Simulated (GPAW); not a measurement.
**Magnetic state of TiClO from several starts**

Aim: find out whether TiClO carries moments, and which collinear order costs least.

Program: GPAW 26.7.0. Level of theory: PBE with U = 3 eV on Ti d; plane waves with GPAW's PAW setups, scalar-relativistic. Results are calculated unless marked as measured.

The database entry behind the starting cell differs from later determinations by our own check (old inner coordinates), so it need not match the best structure at ambient conditions.

## Step 1: The starting structure

It takes space group Pmmn (No. 59, orthorhombic). The conventional cell has a = 3.380 Å, b = 3.790 Å, c = 8.030 Å, α = 90.00°, β = 90.00°, γ = 90.00°. Nearest to Ti lie 4 O at 1.95 to 2.26 Å and 2 Cl at 2.32 Å. Cl has 2 Ti at 2.32 Å nearest. Nearest to O lie 4 Ti at 1.95 to 2.26 Å. Farther neighbours and most contacts between anions are not listed.

## Step 2: Run 1 (ferro ++)

Parallel moments need no larger cell; this start tests for a ferromagnetic state only. A Hubbard term is added for the open shell, at a value in common use.

File order1.py:

```python
import json
import numpy as np
from ase import Atoms
from ase.parallel import paropen, parprint
from gpaw import GPAW

atoms = Atoms(['Ti', 'Ti', 'Cl', 'Cl', 'O', 'O'],
    cell=[[3.38, 0.0, 0.0],
         [0.0, 3.79, 0.0],
         [0.0, 0.0, 8.03]],
    scaled_positions=[[0.0, 0.5, 0.122],
         [0.5, 0.0, 0.878],
         [0.5, 0.5, 0.32],
         [0.0, 0.0, 0.68],
         [0.5, 0.5, 0.935],
         [0.0, 0.0, 0.065]],
    pbc=True,
    magmoms=[1.0, 1.0, 0.0, 0.0, 0.0, 0.0])
atoms.calc = GPAW(mode={'name': 'pw', 'ecut': 700},
    xc='PBE',
    kpts={'size': (8, 6, 4), 'gamma': True},
    occupations={'name': 'fermi-dirac', 'width': 0.05},
    convergence={'density': 1e-05, 'energy': 1e-05},
    maxiter=200,
    setups={'Ti': ':d,3.0'},
    symmetry={'tolerance': 1e-4},
    txt='order1.txt')
e = atoms.get_potential_energy(force_consistent=True)
res = {'free_energy': e, 'energy_sigma0': atoms.get_potential_energy(), 'fermi_energy': atoms.calc.get_fermi_level()}
res['moments'] = atoms.get_magnetic_moments().tolist()
res['total'] = atoms.get_magnetic_moment()
parprint('site moments (muB):', np.round(res['moments'], 3))
parprint(f"total moment: {res['total']:.3f} muB")
parprint(f'free energy: {e:.6f} eV')
atoms.calc.write('order1.gpw')
with paropen('results.json', 'w') as f:
    json.dump(res, f)
```

Command:

```sh
> OMP_NUM_THREADS=1 mpirun -n 4 gpaw python order1.py > order1.log
```

Numbers of over 12 decimals in the logs are rounded to 6 here.

Log:

```text
site moments (muB): [ 0.832  0.832  0.002  0.002 -0.009 -0.009]
total moment: 2.000 muB
free energy: -38.270291 eV

--- order1.txt ---
Input parameters:
  mode=PW(ecut=700),
  convergence={'density': 1e-05, 'energy': 1e-05},
  kpts=MonkhorstPack(size=(8, 6, 4), gamma=True),
  maxiter=200,
  occupations=Occupations(name='fermi-dirac', width=0.05),
  setups={'Ti': ':d,3.0'},
  symmetry=Symmetry(tolerance=0.0001),
  xc=XC(name='PBE')

Diagonalizing LCAO Hamiltonian
Converting LCAO to pw mode
   .-------.
  /|       |
 * |  O    |
 | | Ti    |
 | |       |
 Cl|       |
 | |       |
 | |       |
 | |  Cl   |
 | |       |
 |Ti-------.
 O/       /
 *-------*

Atoms  # Å, Bohr magnetons
|   | symbol |        x |        y |        z |    initial magnetic moments |
|---|--------|----------|----------|----------|-----------------------------|
| 0 |     Ti | 0.000000 | 1.895000 | 0.979660 | ( 0.0000,  0.0000,  1.0000) |
| 1 |     Ti | 1.690000 | 0.000000 | 7.050340 | ( 0.0000,  0.0000,  1.0000) |
| 2 |     Cl | 1.690000 | 1.895000 | 2.569600 | ( 0.0000,  0.0000,  0.0000) |
| 3 |     Cl | 0.000000 | 0.000000 | 5.460400 | ( 0.0000,  0.0000,  0.0000) |
| 4 |      O | 1.690000 | 1.895000 | 7.508050 | ( 0.0000,  0.0000,  0.0000) |
| 5 |      O | 0.000000 | 0.000000 | 0.521950 | ( 0.0000,  0.0000,  0.0000) |

Unit cell  # Å
| periodic |        x |        y |        z |  lengths |    angles |
|----------|----------|----------|----------|----------|-----------|
|      yes | 3.380000 | 0.000000 | 0.000000 | 3.380000 | 90.000000 |
|      yes | 0.000000 | 3.790000 | 0.000000 | 3.790000 | 90.000000 |
|      yes | 0.000000 | 0.000000 | 8.030000 | 8.030000 | 90.000000 |

Number of symmetries: 4

BZ-sampling:
  Number of BZ points: 192
  Number of IBZ points: 60

  Monkhorst-Pack size: [8, 6, 4]
  Monkhorst-Pack shift: [0.0625, 0.083333, 0.125]

K-points  # in reciprocal-cell coordinates
|     |                                coordinates |     weight |
|-----|--------------------------------------------|------------|
|   0 | (  0.00000000,   0.00000000,   0.00000000) | 0.00520833 |
|   1 | (  0.00000000,   0.00000000,   0.25000000) | 0.01041667 |
|   2 | (  0.00000000,   0.00000000,   0.50000000) | 0.00520833 |
|   3 | (  0.00000000,   0.16666667,   0.00000000) | 0.01041667 |
|   4 | (  0.00000000,   0.16666667,   0.25000000) | 0.02083333 |
|   5 | (  0.00000000,   0.16666667,   0.50000000) | 0.01041667 |
|   6 | (  0.00000000,   0.33333333,   0.00000000) | 0.01041667 |
|   7 | (  0.00000000,   0.33333333,   0.25000000) | 0.02083333 |
|   8 | (  0.00000000,   0.33333333,   0.50000000) | 0.01041667 |
|   9 | (  0.00000000,   0.50000000,   0.00000000) | 0.00520833 |
| ... |                                            |            |
|  59 | (  0.50000000,   0.50000000,   0.50000000) | 0.00520833 |

Plane wave coefficients: 4352
Cutoff: 700.0 eV

Spin-components: 2 (collinear spins)
Bands:           36
Projectors:      32
Spin-degeneracy: 1
Datatype:        complex128

Parallelization:
  kpt:    4
  domain: 1
  band:   1

Density:
  Valence electrons: 50.0
  Components: 2
  Grid points: [21 24 49]
  Charge: 0.0  # |e|

Potential:
  Grid points: [21 24 49]

species:
  Ti:
    name:    Titanium
    Z:       22.0
    valence: 12
    core:    10
    charge:  0.0  # [|e|]
    Hubbard: {U: 3.0,  # eV
              l: 2,
              scale: True}
    compensation charges:
      type: gauss
      rc: 0.38  # [Å]
      lmax: 2
    cutoffs:
      filter: 2.23  # [Å]
      core: 1.02  # [Å]
    projectors
    | kind |    occ | energy [eV] | rcut [Å] |
    |------|--------|-------------|----------|
    |   3s |  2.000 |     -62.623 |    1.270 |
    |   4s |  2.000 |      -4.466 |    1.270 |
    |   3p |  6.000 |     -38.862 |    1.058 |
    |   4p |  0.000 |      -1.466 |    1.058 |
    |   3d |  2.000 |      -4.258 |    1.058 |
    |    d |        |      22.953 |    1.058 |

    Using partial waves for Ti as LCAO basis

  Cl:
    name:    Chlorine
    Z:       17.0
    valence: 7
    core:    10
    charge:  0.0  # [|e|]
    compensation charges:
      type: gauss
      rc: 0.25  # [Å]
      lmax: 2
    cutoffs:
      filter: 1.40  # [Å]
      core: 1.49  # [Å]
    projectors
    | kind |    occ | energy [eV] | rcut [Å] |
    |------|--------|-------------|----------|
    |   3s |  2.000 |     -20.689 |    0.794 |
    |   3p |  5.000 |      -8.594 |    0.794 |
    |    s |        |       6.523 |    0.794 |
    |    p |        |      18.617 |    0.794 |
    |    d |        |       0.000 |    0.794 |

    Using partial waves for Cl as LCAO basis

  O:
    name:    Oxygen
    Z:       8.0
    valence: 6
    core:    2
    charge:  0.0  # [|e|]
    compensation charges:
      type: gauss
      rc: 0.21  # [Å]
      lmax: 2
    cutoffs:
      filter: 1.17  # [Å]
      core: 0.83  # [Å]
    projectors
    | kind |    occ | energy [eV] | rcut [Å] |
    |------|--------|-------------|----------|
    |   2s |  2.000 |     -23.961 |    0.688 |
    |   2p |  4.000 |      -9.029 |    0.598 |
    |    s |        |       3.251 |    0.688 |
    |    p |        |      18.182 |    0.598 |
    |    d |        |       0.000 |    0.619 |

    Using partial waves for O as LCAO basis

Reference energy: -75639.631957  # eV

eigensolver:
  PPCG
  Converge bands: occupied
  niter=2

density mixing:
  MSR1-Mixer
  Pratt-step length: 0.05
  Maximum mixing coefficient: 0.75
  Old densities: 10
  SVD Regularization: 0.005
  Good broyden scale: 1.0
  Trust region scale: 1.0
  Backstep threshold: 4.0
  History deletion threshold: 6.0
  Fourier metric: weight=20.0, sigma=0.015

occupation numbers:
  Fermi-Dirac:
    width: 0.0500  # eV

poisson solver:
  ecut: 5600.0  # eV

xc functional:
  name: PBE with 2 nearest neighbor stencil

convergence criteria:
- Maximum integral of absolute [dens]ity change: 1e-05 electrons / valence electron
- Maximum [total energy] change in last 3 cyles: 1e-05 eV / valence electron
- Maximum integral of absolute [eigenst]ate change: 4e-08 eV^2 / valence electron
maximum number of iterations: 200

SCF iterations
|iter     |      energy | eigst |  dens |  magmom |
|---------|-------------|-------|-------|---------|
|iter:   1|       0s |  -40.950565 | +0.18 |       |  +2.0009|
|iter:   2|      17s |  -39.538498 | -1.36 | -0.94 |  +1.9979|
|iter:   3|      33s |  -36.705221 | -0.39 | -0.99 |  +2.0085|
|iter:   4|      48s |  -37.042322 | -1.86 | -1.34 |  +2.0024|
|iter:   5|      62s |  -38.210460 | -1.41 | -1.42 |  +2.0032|
|iter:   6|      78s |  -38.270967 | -1.60 | -1.84 |  +2.0018|
|iter:   7|      94s |  -38.258466 | -2.93 | -2.14 |  +2.0011|
|iter:   8|     111s |  -38.269206 | -3.28 | -2.37 |  +2.0001|
|iter:   9|     126s |  -38.269695 | -4.44 | -2.87 |  +2.0000|
|iter:  10|     139s |  -38.270076 | -4.64 | -3.12 |  +2.0000|
|iter:  11|     153s |  -38.270199 | -5.07 | -3.38 |  +2.0000|
|iter:  12|     168s |  -38.270276c| -5.36 | -3.67 |  +2.0000|
|iter:  13|     183s |  -38.270285c| -6.10 | -3.80 |  +2.0000|
|iter:  14|     199s |  -38.270290c| -6.50 | -3.99 |  +2.0000|
|iter:  15|     213s |  -38.270291c| -7.06 | -4.34 |  +2.0000|
|iter:  16|     220s |  -38.270291c| -7.69c| -4.80 |  +2.0000|
|iter:  17|     228s |  -38.270291c| -7.95c| -5.21c|  +2.0000|

Converged in 17 steps
Energy contributions relative to reference atoms: (reference = -75639.631957)

Energy contributions:
  Kinetic:          63.187446
  Coulomb:         -63.612860
  Zero:              0.589020
  External:          0.000000
  Xc:              -38.433897
  Entropy:          -0.000000
  Spinorbit:         0.000000
  ----------------------------
  Free energy:     -38.270291
  Extrapolated:    -38.270291

dipole moment: (-32.883885, -36.872758, -0.000005)  # |e|*Ang

Total magnetic moment: (0.000000, 0.000000, 2.000000)

Local magnetic moments
|        x |        y |         z |
|----------|----------|-----------|
| 0.000000 | 0.000000 |  0.831937 |  # Ti   0
| 0.000000 | 0.000000 |  0.831941 |  # Ti   1
| 0.000000 | 0.000000 |  0.002399 |  # Cl   2
| 0.000000 | 0.000000 |  0.002398 |  # Cl   3
| 0.000000 | 0.000000 | -0.008980 |  # O    4
| 0.000000 | 0.000000 | -0.008985 |  # O    5

Fermi level: 5.317
Eigenvalues  # (at kpt = [0.000, 0.000, 0.000])
| band index |      eig [eV] | occ [0-1] |      eig [eV] | occ [0-1] |
|------------|---------------|-----------|---------------|-----------|
|          0 |       -53.063 |     1.000 |       -52.175 |     1.000 |
|        ... |               |           |               |           |
|         17 |         0.933 |     1.000 |         0.990 |     1.000 |
|         18 |         1.227 |     1.000 |         1.270 |     1.000 |
|         19 |         1.507 |     1.000 |         1.525 |     1.000 |
|         20 |         1.693 |     1.000 |         1.708 |     1.000 |
|         21 |         1.779 |     1.000 |         1.779 |     1.000 |
|         22 |         1.962 |     1.000 |         2.015 |     1.000 |
|         23 |         2.345 |     1.000 |         2.329 |     1.000 |
|         24 |         3.367 |     1.000 |         7.051 |     0.000 |
|         25 |         3.465 |     1.000 |         7.267 |     0.000 |
|         26 |         6.514 |     0.000 |         8.013 |     0.000 |
|         27 |         7.427 |     0.000 |         8.160 |     0.000 |
|         28 |         8.114 |     0.000 |         8.626 |     0.000 |
|         29 |         8.220 |     0.000 |         8.692 |     0.000 |
|         30 |         8.519 |     0.000 |         8.936 |     0.000 |
|         31 |         8.553 |     0.000 |         9.190 |     0.000 |
|         32 |         9.018 |     0.000 |         9.283 |     0.000 |
|        ... |               |           |               |           |
|         35 |        11.011 |     0.000 |        11.286 |     0.000 |

Gap: 2.533 eV
Transition (v -> c):
  (s=0, k=39, n=25, [0.38, 0.17, 0.00]) -> (s=0, k=0, n=26, [0.00, 0.00, 0.00])
Direct/indirect transitions are different
Direct gap: 2.665 eV
Transition at: (s=0, k=26, n=25, [0.25, 0.00, 0.50])
```

Wall time 4.3 min (4 MPI ranks of Intel Xeon Platinum 8259CL at 2.50GHz (Skylake/Cascade Lake), shared host); peak memory 1.3 GiB; 17 min of CPU time.

Spin moment in the augmentation sphere by atom:

| atom | spin moment in the augmentation sphere (μB) |
| --- | --- |
| Ti1 | 0.832 |
| Ti2 | 0.832 |
| Cl3 | 0.002 |
| Cl4 | 0.002 |
| O5 | -0.009 |
| O6 | -0.009 |

Numbers from this step:

```yaml
magnetization: 2 μB
final_state: ferromagnetic
```

After 17 cycles the largest moment stands at 0.832 μB.

## Step 3: Start 2: antiferro +-

An opposed order shows whether the pairs that it reverses prefer unlike signs.

order2.py is the script of step 2 with these lines changed:

```diff
@@ -17,3 +17,3 @@
     pbc=True,
-    magmoms=[1.0, 1.0, 0.0, 0.0, 0.0, 0.0])
+    magmoms=[1.0, -1.0, 0.0, 0.0, 0.0, 0.0])
 atoms.calc = GPAW(mode={'name': 'pw', 'ecut': 700},
@@ -26,3 +26,3 @@
     symmetry={'tolerance': 1e-4},
-    txt='order1.txt')
+    txt='order2.txt')
 e = atoms.get_potential_energy(force_consistent=True)
@@ -34,3 +34,3 @@
 parprint(f'free energy: {e:.6f} eV')
-atoms.calc.write('order1.gpw')
+atoms.calc.write('order2.gpw')
 with paropen('results.json', 'w') as f:
```

Command:

```sh
> OMP_NUM_THREADS=1 mpirun -n 4 gpaw python order2.py > order2.log
```

Log:

```text
site moments (muB): [ 0.83  -0.83   0.002 -0.002  0.022 -0.022]
total moment: 0.000 muB
free energy: -38.269818 eV

--- order2.txt ---
Input parameters:
  mode=PW(ecut=700),
  convergence={'density': 1e-05, 'energy': 1e-05},
  kpts=MonkhorstPack(size=(8, 6, 4), gamma=True),
  maxiter=200,
  occupations=Occupations(name='fermi-dirac', width=0.05),
  setups={'Ti': ':d,3.0'},
  symmetry=Symmetry(tolerance=0.0001),
  xc=XC(name='PBE')

Diagonalizing LCAO Hamiltonian
Converting LCAO to pw mode
   .-------.
  /|       |
 * |  O    |
 | | Ti    |
 | |       |
 Cl|       |
 | |       |
 | |       |
 | |  Cl   |
 | |       |
 |Ti-------.
 O/       /
 *-------*

Atoms  # Å, Bohr magnetons
|   | symbol |        x |        y |        z |    initial magnetic moments |
|---|--------|----------|----------|----------|-----------------------------|
| 0 |     Ti | 0.000000 | 1.895000 | 0.979660 | ( 0.0000,  0.0000,  1.0000) |
| 1 |     Ti | 1.690000 | 0.000000 | 7.050340 | ( 0.0000,  0.0000, -1.0000) |
| 2 |     Cl | 1.690000 | 1.895000 | 2.569600 | ( 0.0000,  0.0000,  0.0000) |
| 3 |     Cl | 0.000000 | 0.000000 | 5.460400 | ( 0.0000,  0.0000,  0.0000) |
| 4 |      O | 1.690000 | 1.895000 | 7.508050 | ( 0.0000,  0.0000,  0.0000) |
| 5 |      O | 0.000000 | 0.000000 | 0.521950 | ( 0.0000,  0.0000,  0.0000) |

Unit cell  # Å
| periodic |        x |        y |        z |  lengths |    angles |
|----------|----------|----------|----------|----------|-----------|
|      yes | 3.380000 | 0.000000 | 0.000000 | 3.380000 | 90.000000 |
|      yes | 0.000000 | 3.790000 | 0.000000 | 3.790000 | 90.000000 |
|      yes | 0.000000 | 0.000000 | 8.030000 | 8.030000 | 90.000000 |

Number of symmetries: 4

BZ-sampling:
  Number of BZ points: 192
  Number of IBZ points: 60

  Monkhorst-Pack size: [8, 6, 4]
  Monkhorst-Pack shift: [0.0625, 0.083333, 0.125]

Plane wave coefficients: 4352
Cutoff: 700.0 eV

Spin-components: 2 (collinear spins)
Bands:           34
Projectors:      32
Spin-degeneracy: 1
Datatype:        complex128

Parallelization:
  kpt:    4
  domain: 1
  band:   1

Density:
  Valence electrons: 50.0
  Components: 2
  Grid points: [21 24 49]
  Charge: 0.0  # |e|

Potential:
  Grid points: [21 24 49]

[... setups left out ...]
Reference energy: -75639.631957  # eV

eigensolver:
  PPCG
  Converge bands: occupied
  niter=2

density mixing:
  MSR1-Mixer
  Pratt-step length: 0.05
  Maximum mixing coefficient: 0.75
  Old densities: 10
  SVD Regularization: 0.005
  Good broyden scale: 1.0
  Trust region scale: 1.0
  Backstep threshold: 4.0
  History deletion threshold: 6.0
  Fourier metric: weight=20.0, sigma=0.015

occupation numbers:
  Fermi-Dirac:
    width: 0.0500  # eV

poisson solver:
  ecut: 5600.0  # eV

xc functional:
  name: PBE with 2 nearest neighbor stencil

convergence criteria:
- Maximum integral of absolute [dens]ity change: 1e-05 electrons / valence electron
- Maximum [total energy] change in last 3 cyles: 1e-05 eV / valence electron
- Maximum integral of absolute [eigenst]ate change: 4e-08 eV^2 / valence electron
maximum number of iterations: 200

SCF iterations
|iter     |      energy | eigst |  dens |  magmom |
|---------|-------------|-------|-------|---------|
|iter:   1|       0s |  -40.849017 | +0.19 |       |  -0.0000|
|iter:   2|      15s |  -39.452421 | -1.26 | -0.94 |  +0.0000|
|iter:   3|      30s |  -36.738162 | -0.21 | -0.99 |  -0.0004|
|iter:   4|      44s |  -37.082347 | -1.72 | -1.35 |  +0.0032|
|iter:   5|      56s |  -38.223598 | -1.44 | -1.42 |  -0.0367|
|iter:   6|      71s |  -38.270370 | -1.59 | -1.83 |  -0.0314|
|iter:   7|      86s |  -38.261770 | -2.92 | -2.15 |  -0.0193|
|iter:   8|     101s |  -38.268820 | -3.43 | -2.40 |  -0.0016|
|iter:   9|     114s |  -38.269276 | -4.23 | -2.93 |  +0.0002|
|iter:  10|     128s |  -38.269559 | -4.66 | -3.17 |  +0.0005|
|iter:  11|     140s |  -38.269719c| -4.94 | -3.40 |  +0.0005|
|iter:  12|     152s |  -38.269801c| -5.27 | -3.68 |  +0.0001|
|iter:  13|     166s |  -38.269816c| -5.79 | -3.87 |  -0.0000|
|iter:  14|     181s |  -38.269817c| -6.43 | -4.08 |  -0.0001|
|iter:  15|     194s |  -38.269818c| -7.44c| -4.42 |  -0.0000|
|iter:  16|     201s |  -38.269818c| -8.06c| -4.90 |  -0.0000|
|iter:  17|     208s |  -38.269818c| -8.40c| -5.42c|  +0.0000|

Converged in 17 steps
Energy contributions relative to reference atoms: (reference = -75639.631957)

Energy contributions:
  Kinetic:          63.164135
  Coulomb:         -63.600855
  Zero:              0.589927
  External:          0.000000
  Xc:              -38.423024
  Entropy:          -0.000000
  Spinorbit:         0.000000
  ----------------------------
  Free energy:     -38.269818
  Extrapolated:    -38.269818

dipole moment: (-32.884190, -36.873099, -0.000007)  # |e|*Ang

Total magnetic moment: (0.000000, 0.000000, 0.000001)

Local magnetic moments
|        x |        y |         z |
|----------|----------|-----------|
| 0.000000 | 0.000000 |  0.830002 |  # Ti   0
| 0.000000 | 0.000000 | -0.830004 |  # Ti   1
| 0.000000 | 0.000000 |  0.002473 |  # Cl   2
| 0.000000 | 0.000000 | -0.002473 |  # Cl   3
| 0.000000 | 0.000000 |  0.022095 |  # O    4
| 0.000000 | 0.000000 | -0.022092 |  # O    5

Fermi level: 5.496
Eigenvalues  # (at kpt = [0.000, 0.000, 0.000])
| band index |      eig [eV] | occ [0-1] |      eig [eV] | occ [0-1] |
|------------|---------------|-----------|---------------|-----------|
|          0 |       -53.052 |     1.000 |       -53.052 |     1.000 |
|        ... |               |           |               |           |
|         17 |         0.960 |     1.000 |         0.960 |     1.000 |
|         18 |         1.249 |     1.000 |         1.249 |     1.000 |
|         19 |         1.515 |     1.000 |         1.515 |     1.000 |
|         20 |         1.702 |     1.000 |         1.702 |     1.000 |
|         21 |         1.780 |     1.000 |         1.780 |     1.000 |
|         22 |         1.989 |     1.000 |         1.989 |     1.000 |
|         23 |         2.339 |     1.000 |         2.339 |     1.000 |
|         24 |         3.424 |     1.000 |         3.424 |     1.000 |
|         25 |         6.701 |     0.000 |         6.701 |     0.000 |
|         26 |         7.682 |     0.000 |         7.682 |     0.000 |
|         27 |         7.797 |     0.000 |         7.797 |     0.000 |
|         28 |         8.168 |     0.000 |         8.168 |     0.000 |
|         29 |         8.565 |     0.000 |         8.565 |     0.000 |
|         30 |         8.652 |     0.000 |         8.652 |     0.000 |
|         31 |         9.007 |     0.000 |         9.007 |     0.000 |
|         32 |         9.065 |     0.000 |         9.065 |     0.000 |
|         33 |         9.390 |     0.000 |         9.390 |     0.000 |

Gap: 2.771 eV
Transition (v -> c):
  (s=1, k=39, n=24, [0.38, 0.17, 0.00]) -> (s=0, k=14, n=25, [0.12, 0.00, 0.50])
Direct/indirect transitions are different
Direct gap: 2.842 eV
Transition at: (s=1->0, k=26, n=24, [0.25, 0.00, 0.50])
```

It took 4 min on 4 MPI ranks; peak memory 1.3 GiB.

Spin moment in the augmentation sphere by atom:

| atom | spin moment in the augmentation sphere (μB) |
| --- | --- |
| Ti1 | 0.830 |
| Ti2 | -0.830 |
| Cl3 | 0.002 |
| Cl4 | -0.002 |
| O5 | 0.022 |
| O6 | -0.022 |

This step gave:

```
magnetization : 0 μB
final state   : antiferromagnetic
```

It lies 0.237 meV a seeded atom over the first start, and its largest moment is 0.830 μB against 0.832 μB.

(Part 1 of 2 ends here.)

[Logs and program files are shortened in this print: banners, set-up blocks, solver, clock and traceback lines can be left out without a mark of their own.]

[Logs are printed without paths, hosts, clocks, repeated set-up lines and the standing remarks that a program may print on its own settings, such as how far it seeks lower states.]

[Hosts, paths, dates, database ids (printed as entryN), source tags and the programs' standing remarks are cut or masked in the printed files.]

[Where a cell is said to come from a database of computed structures, the database is the Materials Project.]
